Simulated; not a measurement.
## SiC (F-43m): V_C, q = +1

How does the lattice of SiC (F-43m) respond to V_C at charge +1, and which states lie at the filling edge? The model is a cell of 96 host atoms with 1 C taken out.

Main program and level: unnamed code; plane-wave PAW DFT, r2SCAN; relaxation and single points of a defect supercell at fixed charge in a uniform background.

## (1) Set-up

The cell holds 95 atoms: 48 Si and 47 C. Its edges and angles: a = 9.242 Å, b = 12.322 Å, c = 12.322 Å, α = 60.0°, β = 60.0°, γ = 60.0°. It derives from SiC (space group F-43m). Nearest the centre at fractional (0.417, 0.562, 0.562): Si84 at 1.89 Å, Si54 at 1.89 Å, Si60 at 1.89 Å, Si53 at 1.89 Å, C77 at 3.08 Å, C85 at 3.08 Å, C48 at 3.08 Å, C46 at 3.08 Å. The cell carries charge +1.

Known beforehand: the electronic dielectric constant, 7.06, and the static one, 10.43, computed on the host (DFPT, PBEsol, on the r2SCAN cell), and a cell off the functional's own equilibrium shifts the ionic part.

The cell's shortest repeat is 9.2 Å.

The run is spin-polarised, with the moment locked to 1 μB.

## (2) Geometry, r2SCAN

Random displacements of about 0.05 Å break the site symmetry at the start, so that the relaxation can reach a distorted minimum if there is one. Forces are taken at one point at (¼, ¼, ¼). The cell holds 1 electron fewer than the neutral one, with a uniform background that keeps it neutral on the whole. The electron count is odd, so at least one spin is unpaired; this run locks the moment at 1 μB.

File qp1_M1.relax/input.yaml:

```yaml
crystal:
  lattice:
    - [0.0, 2.17829624, 2.17829624]
    - [2.17829624, 0.0, 2.17829624]
    - [2.17829624, 2.17829624, 0.0]
  atoms:
    - { symbol: Si, position: [0.0, 0.0, 0.0] }
    - { symbol: C, position: [0.25, 0.25, 0.25] }
  supercell: [3, 4, 4]
  defects: [{ vacancy: 53 }]
total_charge: 1
basis:
  ecutwfc: 500
  xc_grid: 2
hamiltonian:
  xc: r2scan
  pseudopotentials: { kind: paw, paw: { folder: soft_1 } }
kpoints:
  mp_grid: { grid: [1, 1, 1], shift: [0.25, 0.25, 0.25] }
magnetization:
  spin_polarized: true
  initial_magnetization: 1
  spin_locking: { lock_magnetization: hard }
scf:
  occupations: { method: fixed }
  max_iter: 100
output:
  forces: true
  charged_corrections: { epsilon: 7.06, static_epsilon: 10.43 }
relax:
  f_tol: 0.02
  max_steps: 80
  random_displacement: { amplitude: 0.05, seed: 7933 }
checkpoint:
  write: "../qp1_M1.relax.run"
  compress: false
  write_wavefunctions: true
  write_every: 100000
```

The run is started by

```sh
dft run input.yaml --threads 4 --pin off --max-ram 15073MiB --backend cpu --events-out ev --progress --plain --runs-dir out
```

Numbers of over 12 decimals in the logs are rounded to 6 here.

The program printed:

```text
[... repeated set-up lines and file paths are left out, and long positions are rounded to six places ...]
Warning: This run holds its total moment fixed (magnetization.spin_locking.lock_magnetization: hard) and mixes its density by anderson or broyden (scf.mixing.algorithm, typed or taken by auto). [...]
Engine: dft, aarch64-unknown-linux-gnu
Pseudopotentials: kind: paw
Pseudopotential: Si, paw, valence charge 4, recommended cutoff 500 eV (meta_gga), soft_1/Si.paw
Pseudopotential: C, paw, valence charge 4, recommended cutoff 500 eV (meta_gga), soft_1/C.paw
Functional definition: r2SCAN
  parameter k0 = 0.174
  parameter k1 = 0.065
  parameter a1 = 4.9479
  exchange = r2scan_x(k0 = k0, k1 = k1, a1 = a1)
  correlation = r2scan_c
Crystal: 95 atoms, lattice volume = 992.252 Å³
Basis set: ecut = 500 eV, 25191 PW (Γ), exchange–correlation on 144×180×180 points (8 copies of the dense FFT grid, shifted against one another)
Bands: 285, of which v1, the nominal top of the filled ones, is band 190 counted from 1 (189 counted from 0)
Symmetry: 1 space group operations
k-points: 1
Non-local potential: Si, projectors of the file, l = 0: 2, l = 1: 2, l = 2: 1
Non-local potential: C, projectors of the file, l = 0: 2, l = 1: 2, l = 2: 1
PAW form: soft (Blöchl's): semilocal exchange-correlation on the pseudo side does not see the compensation charge
PAW frozen core: Si, regenerated for the run's functional (the file was generated under x = pbe(κ = 0.804, μ = 0.219515), c = pbe(β = 0.066725))
PAW frozen core: C, regenerated for the run's functional (the file was generated under x = pbe(κ = 0.804, μ = 0.219515), c = pbe(β = 0.066725))
PAW one-centre angular grid: Si, 302 points (default); XC on 160 Gauss nodes
PAW one-centre angular grid: C, 302 points (default); XC on 219 of its mesh's 2255 points in the sphere
Initial density: superposition of atomic densities (chi_scale 0.1, normalization cell)
Starting moments: Σ|m| = 1 μB on 95 of 95 sites
Initial wavefunctions: pseudopotential atomic-orbital guess
Functional: x = r2scan, c = r2scan; τ floored in thin density (d = 2e-4 eV/Å³)
SCF iter   1: F=—  HF=-42603.379380 eV  |F-HF|=—  |Δ(HF+E_count)|=         —  Δρ=7.31e-2 (↑7.24e-2 ↓7.31e-2)  dr2=2.71e2  dr2_τ=6.70e0  dr2_m=2.91e-3  M=1.000 μB ∫|m|=1.001 μB  β_m=1.20  ethr=3.10e-3  ⟨swp⟩=5.0  Hψ=1958  notcnv=0  defer=184
preconditioner: auto → Resta (q_TF=auto, 2.324 Å⁻¹)  ε∞=3.8  [insulator: Δε(μ)=0.340 eV  Ē_g=13.616 eV  n_scr=206 (ndim 8)  ℏωp=22.9 eV  f_vac=0.000  ε∞_Penn≈3.8]
spin=Collinear: Resta preconditioning applied to the charge; magnetization (m = ρ↑ − ρ↓) channel mixes plain (no charge-response kernel on spin).
SCF iter   2: F=—  HF=-42550.042496 eV  |F-HF|=—  |Δ(HF+E_count)|=    5.33e1  Δρ=4.21e-2 (↑4.21e-2 ↓4.20e-2)  dr2=8.61e1  dr2_τ=3.57e-1  dr2_m=1.70e-2  M=1.000 μB ∫|m|=1.109 μB  β_m=1.20  ethr=3.10e-3  ⟨swp⟩=3.0  Hψ=979  notcnv=0  defer=184  κ⁻¹=1.0e0(r=1)
SCF iter   3: F=—  HF=-42533.778803 eV  |F-HF|=—  |Δ(HF+E_count)|=    1.63e1  Δρ=1.61e-2 (↑1.60e-2 ↓1.61e-2)  dr2=7.53e0  dr2_τ=3.18e-2  dr2_m=3.75e-3  M=1.000 μB ∫|m|=1.382 μB  β_m=1.20  ethr=3.10e-3  ⟨swp⟩=3.5  Hψ=882  notcnv=0  defer=186  κ⁻¹=5.9e-2(r=2)
SCF iter   4: F=—  HF=-42534.458264 eV  |F-HF|=—  |Δ(HF+E_count)|=   6.79e-1  Δρ=1.06e-2 (↑1.05e-2 ↓1.06e-2)  dr2=2.64e0  dr2_τ=1.33e-2  dr2_m=7.98e-4  M=1.000 μB ∫|m|=1.313 μB  β_m=1.20  ethr=1.99e-3  ⟨swp⟩=3.0  Hψ=879  notcnv=0  defer=187  κ⁻¹=4.4e-3(r=3)
SCF iter   5: F=—  HF=-42534.893154 eV  |F-HF|=—  |Δ(HF+E_count)|=   4.35e-1  Δρ=1.66e-3 (↑1.66e-3 ↓1.62e-3)  dr2=1.10e-1  dr2_τ=5.71e-4  dr2_m=1.20e-3  M=1.000 μB ∫|m|=1.229 μB  β_m=1.20  ethr=6.98e-4  ⟨swp⟩=4.0  Hψ=729  notcnv=0  defer=186  κ⁻¹=2.1e-4(r=4)
SCF iter   6: F=—  HF=-42534.913425 eV  |F-HF|=—  |Δ(HF+E_count)|=   2.03e-2  Δρ=7.99e-4 (↑7.54e-4 ↓7.99e-4)  dr2=2.13e-2  dr2_τ=1.14e-4  dr2_m=2.07e-4  M=1.000 μB ∫|m|=1.189 μB  β_m=1.20  ethr=2.91e-5  ⟨swp⟩=3.0  Hψ=779  notcnv=0  defer=187  κ⁻¹=1.0e-4(r=5)
SCF iter   7: F=—  HF=-42534.915967 eV  |F-HF|=—  |Δ(HF+E_count)|=   2.54e-3  Δρ=4.01e-4 (↑3.86e-4 ↓4.01e-4)  dr2=3.29e-3  dr2_τ=2.72e-5  dr2_m=6.19e-5  M=1.000 μB ∫|m|=1.188 μB  β_m=1.20  ethr=5.61e-6  ⟨swp⟩=3.0  Hψ=681  notcnv=0  defer=187  κ⁻¹=1.2e-5(r=6)
SCF iter   8: F=—  HF=-42534.916533 eV  |F-HF|=—  |Δ(HF+E_count)|=   5.66e-4  Δρ=2.41e-4 (↑2.41e-4 ↓2.35e-4)  dr2=1.27e-3  dr2_τ=8.67e-6  dr2_m=1.36e-5  M=1.000 μB ∫|m|=1.178 μB  β_m=1.20  ethr=8.67e-7  ⟨swp⟩=3.0  Hψ=771  notcnv=0  defer=187  κ⁻¹=3.8e-6(r=7)
SCF iter   9: F=—  HF=-42534.917127 eV  |F-HF|=—  |Δ(HF+E_count)|=   5.94e-4  Δρ=1.02e-4 (↑1.02e-4 ↓8.54e-5)  dr2=3.18e-4  dr2_τ=1.12e-6  dr2_m=6.39e-6  M=1.000 μB ∫|m|=1.180 μB  β_m=1.20  ethr=3.34e-7  ⟨swp⟩=3.0  Hψ=773  notcnv=0  defer=187  κ⁻¹=5.8e-7(r=8)
SCF iter  10: F=—  HF=-42534.917183 eV  |F-HF|=—  |Δ(HF+E_count)|=   5.63e-5  Δρ=4.94e-5 (↑4.47e-5 ↓4.94e-5)  dr2=9.66e-5  dr2_τ=2.00e-7  dr2_m=1.09e-6  M=1.000 μB ∫|m|=1.180 μB  β_m=1.20  ethr=8.40e-8  ⟨swp⟩=2.5  Hψ=769  notcnv=0  defer=187  κ⁻¹=5.1e-7(r=8)
SCF iter  11: F=—  HF=-42534.917188 eV  |F-HF|=—  |Δ(HF+E_count)|=   4.79e-6  Δρ=2.16e-5 (↑1.78e-5 ↓2.16e-5)  dr2=1.17e-5  dr2_τ=7.83e-8  dr2_m=1.50e-6  M=1.000 μB ∫|m|=1.179 μB  β_m=1.20  ethr=2.55e-8  ⟨swp⟩=2.5  Hψ=672  notcnv=0  defer=187  κ⁻¹=2.5e-6(r=8)
SCF iter  12: F=—  HF=-42534.917205 eV  |F-HF|=—  |Δ(HF+E_count)|=   1.64e-5  Δρ=1.39e-5 (↑1.39e-5 ↓1.11e-5)  dr2=6.91e-6  dr2_τ=2.08e-8  dr2_m=5.63e-7  M=1.000 μB ∫|m|=1.179 μB  β_m=1.20  ethr=2.64e-9  ⟨swp⟩=4.5  Hψ=1621  notcnv=0  κ⁻¹=7.0e-7(r=8)
SCF iter  13: F=—  HF=-42534.917211 eV  |F-HF|=—  |Δ(HF+E_count)|=   6.18e-6  Δρ=8.12e-6 (↑8.12e-6 ↓6.62e-6)  dr2=2.21e-6  dr2_τ=8.19e-9  dr2_m=1.42e-7  M=1.000 μB ∫|m|=1.179 μB  β_m=1.20  ethr=1.82e-9  ⟨swp⟩=4.5  Hψ=1621  notcnv=0  κ⁻¹=9.5e-6(r=8)
SCF iter  14: F=-42534.917212 eV  HF=-42534.917212 eV  |F-HF|=1.15e-7  |Δ(HF+E_count)|=   1.51e-6  Δρ=3.63e-6 (↑3.63e-6 ↓3.47e-6)  dr2=4.25e-7  dr2_τ=2.12e-9  dr2_m=9.84e-9  M=1.000 μB ∫|m|=1.179 μB  ethr=5.83e-10  ⟨swp⟩=4.0  Hψ=1616  notcnv=0
SCF 1 converged in 14 iterations: F = -42534.917212 eV  dr2 = 4.25e-7
  greatest PAW one-centre occupation: 0.668 electrons in one spin orbital (limit 2), on the C atom at site 21 (counted from 0), in its partial waves of l = 0
relax step   1: F+E_penalty+E_count = -42534.91721211 eV  Δ(F+E_penalty+E_count) = +0.000e0 eV  max|allowed force component| = 2.228e0 eV/Å  Δτ_max = 0.0000 Å  (14 SCF iters, dr2 threshold 1.00e-5 eV, accepted)
[... the SCF cycles and remarks between the steps are left out from here to the last step ...]
[...]
SCF iter   3: F=—  HF=-42538.131142 eV  |F-HF|=—  |Δ(HF+E_count)|=   3.00e-4  Δρ=8.92e-5 (↑8.92e-5 ↓8.87e-5)  dr2=2.74e-4  dr2_τ=6.62e-7  dr2_m=2.16e-7  M=1.000 μB ∫|m|=1.201 μB  β_m=1.20  ethr=4.24e-7  ⟨swp⟩=2.0  Hψ=664  notcnv=0  defer=186  κ⁻¹=2.7e-1(r=2)
SCF iter   4: F=—  HF=-42538.131126 eV  |F-HF|=—  |Δ(HF+E_count)|=   1.56e-5  Δρ=3.91e-5 (↑3.59e-5 ↓3.91e-5)  dr2=4.56e-5  dr2_τ=1.56e-7  dr2_m=1.62e-7  M=1.000 μB ∫|m|=1.201 μB  β_m=1.20  ethr=7.22e-8  ⟨swp⟩=2.0  Hψ=675  notcnv=0  defer=182  κ⁻¹=1.1e-2(r=3)
SCF iter   5: F=—  HF=-42538.130388 eV  |F-HF|=—  |Δ(HF+E_count)|=   7.38e-4  Δρ=1.31e-5 (↑1.31e-5 ↓1.31e-5)  dr2=4.93e-6  dr2_τ=2.21e-8  dr2_m=9.45e-8  M=1.000 μB ∫|m|=1.201 μB  β_m=1.20  ethr=1.20e-8  ⟨swp⟩=2.0  Hψ=737  notcnv=0  defer=180  κ⁻¹=6.4e-4(r=4)
SCF iter   6: F=—  HF=-42538.130390 eV  |F-HF|=—  |Δ(HF+E_count)|=   1.77e-6  Δρ=7.22e-6 (↑7.22e-6 ↓7.02e-6)  dr2=1.67e-6  dr2_τ=5.52e-9  dr2_m=1.39e-8  M=1.000 μB ∫|m|=1.201 μB  β_m=1.20  ethr=1.30e-9  ⟨swp⟩=3.0  Hψ=720  notcnv=0  defer=180  κ⁻¹=3.7e-4(r=5)
SCF iter   7: F=—  HF=-42538.130390 eV  |F-HF|=—  |Δ(HF+E_count)|=   4.70e-7  Δρ=2.66e-6 (↑2.02e-6 ↓2.66e-6)  dr2=1.57e-7  dr2_τ=7.59e-10  dr2_m=9.30e-9  M=1.000 μB ∫|m|=1.201 μB  β_m=1.20  ethr=4.41e-10  ⟨swp⟩=2.5  Hψ=772  notcnv=0  defer=180  κ⁻¹=6.6e-5(r=6)
SCF iter   8: F=—  HF=-42538.130391 eV  |F-HF|=—  |Δ(HF+E_count)|=   1.36e-7  Δρ=1.24e-6 (↑1.24e-6 ↓1.24e-6)  dr2=4.36e-8  dr2_τ=2.13e-10  dr2_m=2.18e-9  M=1.000 μB ∫|m|=1.201 μB  β_m=1.20  ethr=2.64e-11  ⟨swp⟩=4.5  Hψ=1621  notcnv=0  κ⁻¹=1.9e-5(r=7)
SCF iter   9: F=-42538.130391 eV  HF=-42538.130391 eV  |F-HF|=3.21e-9  |Δ(HF+E_count)|=   3.19e-8  Δρ=7.57e-7 (↑7.57e-7 ↓6.66e-7)  dr2=1.80e-8  dr2_τ=6.51e-11  dr2_m=3.63e-10  M=1.000 μB ∫|m|=1.201 μB  ethr=1.15e-11  ⟨swp⟩=4.0  Hψ=1604  notcnv=0
SCF 14 converged in 9 iterations: F = -42538.130391 eV  dr2 = 1.80e-8
relax step  14: F+E_penalty+E_count = -42538.13039056 eV  Δ(F+E_penalty+E_count) = -1.466e-3 eV  max|allowed force component| = 1.362e-2 eV/Å  Δτ_max = 0.0091 Å  (9 SCF iters, accepted)
NSCF: frozen V_eff on 1 k-points
the band table was solved once a step of the walk had ended and its energy, with any forces and stress, was formed, with the checks that follow a solve (3022 applications of the Hamiltonian). They found nothing against the state; [...]
iter 1 solved again at ethr=4.75e-12 eV; its pass at ethr=3.10e-3 eV (dr2=1.80e-8 eV) is discarded
SCF iter   1: F=—  HF=-42538.130391 eV  |F-HF|=—  |Δ(HF+E_count)|=         —  Δρ=7.57e-7 (↑7.57e-7 ↓6.66e-7)  dr2=1.80e-8  dr2_τ=6.50e-11  dr2_m=3.64e-10  M=1.000 μB ∫|m|=1.201 μB  β_m=1.20  ethr=4.75e-12  ⟨swp⟩=1.0  Hψ=1584  notcnv=0
SCF iter   2: F=-42538.130391 eV  HF=-42538.130391 eV  |F-HF|=2.55e-9  |Δ(HF+E_count)|=   4.47e-9  Δρ=5.49e-7 (↑5.49e-7 ↓4.96e-7)  dr2=9.90e-9  dr2_τ=3.45e-11  dr2_m=8.72e-11  M=1.000 μB ∫|m|=1.201 μB  ethr=4.75e-12  ⟨swp⟩=3.0  Hψ=1231  notcnv=0
SCF 15 converged in 2 iterations: F = -42538.130391 eV  dr2 = 9.90e-9
NSCF: frozen V_eff on 1 k-points
the band table was solved once a step of the walk had ended and its energy, with any forces and stress, was formed, with the checks that follow a solve (1815 applications of the Hamiltonian). They found nothing against the state; [...]
SCF converged after 2 iterations
Stability not checked: this state was not tested for a lower state beside it, because the mixer in use, unlike msr1, does not test its closes by its own steps (another_mixer; see scf.mixing.algorithm and scf.lower_state_search)
Magnetization: 1.0000 μB (190.0000 up, 189.0000 down)
Absolute magnetization: 1.2058 μB (∫|ρ↑−ρ↓|, with the PAW one-centre terms)
Spin contamination: 0.0112 ħ² per cell (⟨S²⟩ above its minimum at these occupations)
Per-site moments (μB) at R_I (Å): [(7.692582679039531e-6, 0.777781), (0.000120456, 0.776786), (3.384146141202116e-5, 0.776786), [... 92 left out ...]
Free energy (F): -42538.130391 eV
Harris-Foulkes:  -42538.130391 eV  (|F-HF|=2.55e-9)
Internal energy: -42538.130391 eV  (E = F + TS)
E sigma→0 (E₀):  -42538.130391 eV
Fermi energy:    10.720690 (↑ 10.720690, ↓ 9.176996) eV
--- Per-component energies (eV) ---
  E_band       = 1181.378873
  E_kinetic    = 6306.356741
  E_local      = -4653.253714  (includes V_loc(G=0)·N_el)
  E_nonlocal   = 2083.702577
  E_hartree    = 1597.909872
  E_xc         = -4806.632018
  E_vxc        = -5568.700210  (∫ρ·V_xc dr)
  E_paw        = -29653.327369  (= ΣΔE_a)
  E_vpaw       = -441.156784  (= ΣTr[D̂ρ^β])
  E_aug_tail   = 0.000698  (compensation charges beyond the density's cutoff)
  E_vtau       = 258.609814  (kinetic-family band-sum trace: ∫τ·v_τ [+ j·A + Jᵃ·Aᵃ] dr)
  E_ewald      = -13408.054017
  E_core_change = -4.833161  (= ΣΔE_core)
  E_smearing   = -0.000000  (= −TS)
  E_closure    = -0.000000  (closes the sum)
  E_deformation_potential = 17.954959  (in the stress; not in F)
  Σ components = -42538.130391   (vs F -42538.130391, Δ=0.00e0)
--- Forces (eV/Å), atoms counted from 1 ---
  atom   1  Si    -0.00130428    -0.00180821    -0.00158916
  atom   2  C      0.00125446    -0.00063787    -0.00031601
  [... 43 atoms left out ...]
  atom  46  C      0.00000180    -0.00120894    -0.00879727
  [... 5 atoms left out ...]
  atom  52  C     -0.00190844    -0.00908408    -0.00200800
  atom  53  Si    -0.00600024     0.00753187     0.00243664
  atom  54  Si     0.00169318     0.00362454     0.00065127
  [... 4 atoms left out ...]
  atom  59  C     -0.00087027    -0.00098673    -0.00468565
  atom  60  Si     0.00493745    -0.00691776     0.01343328
  [... 16 atoms left out ...]
  atom  77  C     -0.00030534    -0.00283247    -0.00419923
  [... 5 atoms left out ...]
  atom  83  C      0.00354353    -0.00397458    -0.00328034
  atom  84  Si    -0.00500760    -0.00294898     0.00189148
  atom  85  C      0.00999645    -0.00595806    -0.00041227
  [... 10 atoms left out ...]
  max |Σ_I F_I| component: 1.70e-2 eV/Å
--- Charged-cell corrections in eV (Makov–Payne, q = +1.000 e, ε = 10.430) ---
  F (periodic)     = -42538.130391  (uncorrected; the corrections below are reported, never added to it)
  E_corr1          = +0.197178  (monopole, q²α_M/2εL)
  F Makov-Payne    = -42537.933213  (F + E_corr1; no measured alignment; for a localised charge, not one spread in a band: unchecked)
  no potential alignment in this run, which stands beside a crystal: run the host's input off dft write-host-input, and read the two finished runs by dft place-levels (neither reads a slab, a wire or a sheet, whose cell leaves a vacuum)
--- Band table (eV) ---
  k-point 0 ↑: bands = ["-6.7633", "-5.9435", "-5.7008", "-5.6587", [... 277 left out ...] "17.8711", "17.8875", "17.9187", "17.9378"]
  k-point 0 ↓: bands = ["-6.7523", "-5.9333", "-5.6900", "-5.6454", [... 277 left out ...] "17.8800", "17.9009", "17.9288", "17.9526"]
--- Relaxed structure (14 steps of the walk, 10 accepted, 0 SCFs on fresh bases) ---
  F+E_penalty+E_count = -42538.13039056 eV   max|allowed force component| = 1.362e-2 eV/Å
  atoms:
    - { symbol: Si, position: [-6.0262693978967527e-5, 7.46636675438144e-5, 4.153929937614139e-5] }
    - { symbol: C, position: [0.083148, 0.062642, 0.062604] }
    [... 43 atoms left out ...]
    - { symbol: C, position: [0.419119, 0.310232, 0.562572] }
    [... 5 atoms left out ...]
    - { symbol: C, position: [0.419111, 0.562616, 0.310184] }
    - { symbol: Si, position: [0.341774, 0.494685, 0.494615] }
    - { symbol: Si, position: [0.325705, 0.505832, 0.754697] }
    [... 4 atoms left out ...]
    - { symbol: C, position: [0.416406, 0.808112, 0.317199] }
    - { symbol: Si, position: [0.325787, 0.754554, 0.505869] }
    [... 16 atoms left out ...]
    - { symbol: C, position: [0.751336, 0.309776, 0.562501] }
    [... 5 atoms left out ...]
    - { symbol: C, position: [0.751378, 0.562524, 0.309712] }
    - { symbol: Si, position: [0.673853, 0.494214, 0.494172] }
    - { symbol: C, position: [0.745639, 0.562063, 0.562053] }
    [... 10 atoms left out ...]
```

Elapsed: 11 min, on 4 threads of Arm Neoverse V2, shared host; peak memory 4.3 GiB.

Step by step:

```csv
step,energy less that of the first step (eV),largest force component (eV/Å)
1,0.0000,2.2280
2,-2.3668,1.1633
3,-3.1298,0.1567
4,-3.0167,0.9067
5,-3.1374,0.0808
6,-3.1401,0.1061
7,-3.1432,0.3023
8,-3.1511,0.2087
9,-3.1936,0.1504
10,-2.9680,1.3615
11,-3.1395,0.6693
12,-3.2117,0.0591
13,-3.2099,0.1263
14,-3.2132,0.0136
```

Relaxation steps 4, 10, 11, 13 were tried and not accepted.

The atoms that moved most (Å, from the sites as typed, ahead of the random displacement):

```csv
atom,dx,dy,dz,length
Si84,-0.100,-0.003,-0.003,0.100
Si53,-0.092,0.009,0.009,0.093
Si54,0.093,-0.008,0.001,0.093
Si60,0.092,0.002,-0.009,0.092
C59,0.004,0.040,-0.040,0.056
C48,0.004,-0.040,0.039,0.056
C22,-0.006,0.032,0.032,0.046
C85,-0.007,-0.032,-0.032,0.046
```

The largest force component ends at 0.0136 eV/Å, within the tolerance of 0.02 eV/Å. The energy fell by 3.21 eV, counted from the randomly displaced start.

The atoms nearest to the centre after the run:

```csv
atom,distance (Å)
Si53,1.932
Si60,1.934
Si54,1.935
Si84,1.943
C48,3.024
C59,3.025
C85,3.035
C22,3.035
```

[end of part 1 of 2]

[Logs are printed without paths, hosts, clocks, repeated set-up lines and the standing remarks that a program may print on its own settings, such as how far it seeks lower states.]

[Hosts, paths, dates, database ids (printed as entryN), source tags and the programs' standing remarks are cut or masked in the printed files.]

[A defect's name tells the site on which it was built; relaxed atoms can leave that site.]

[For some hosts the program warned that the k-mesh of the response run may be too coarse for force constants and the static dielectric constant; such warnings are not shown here.]
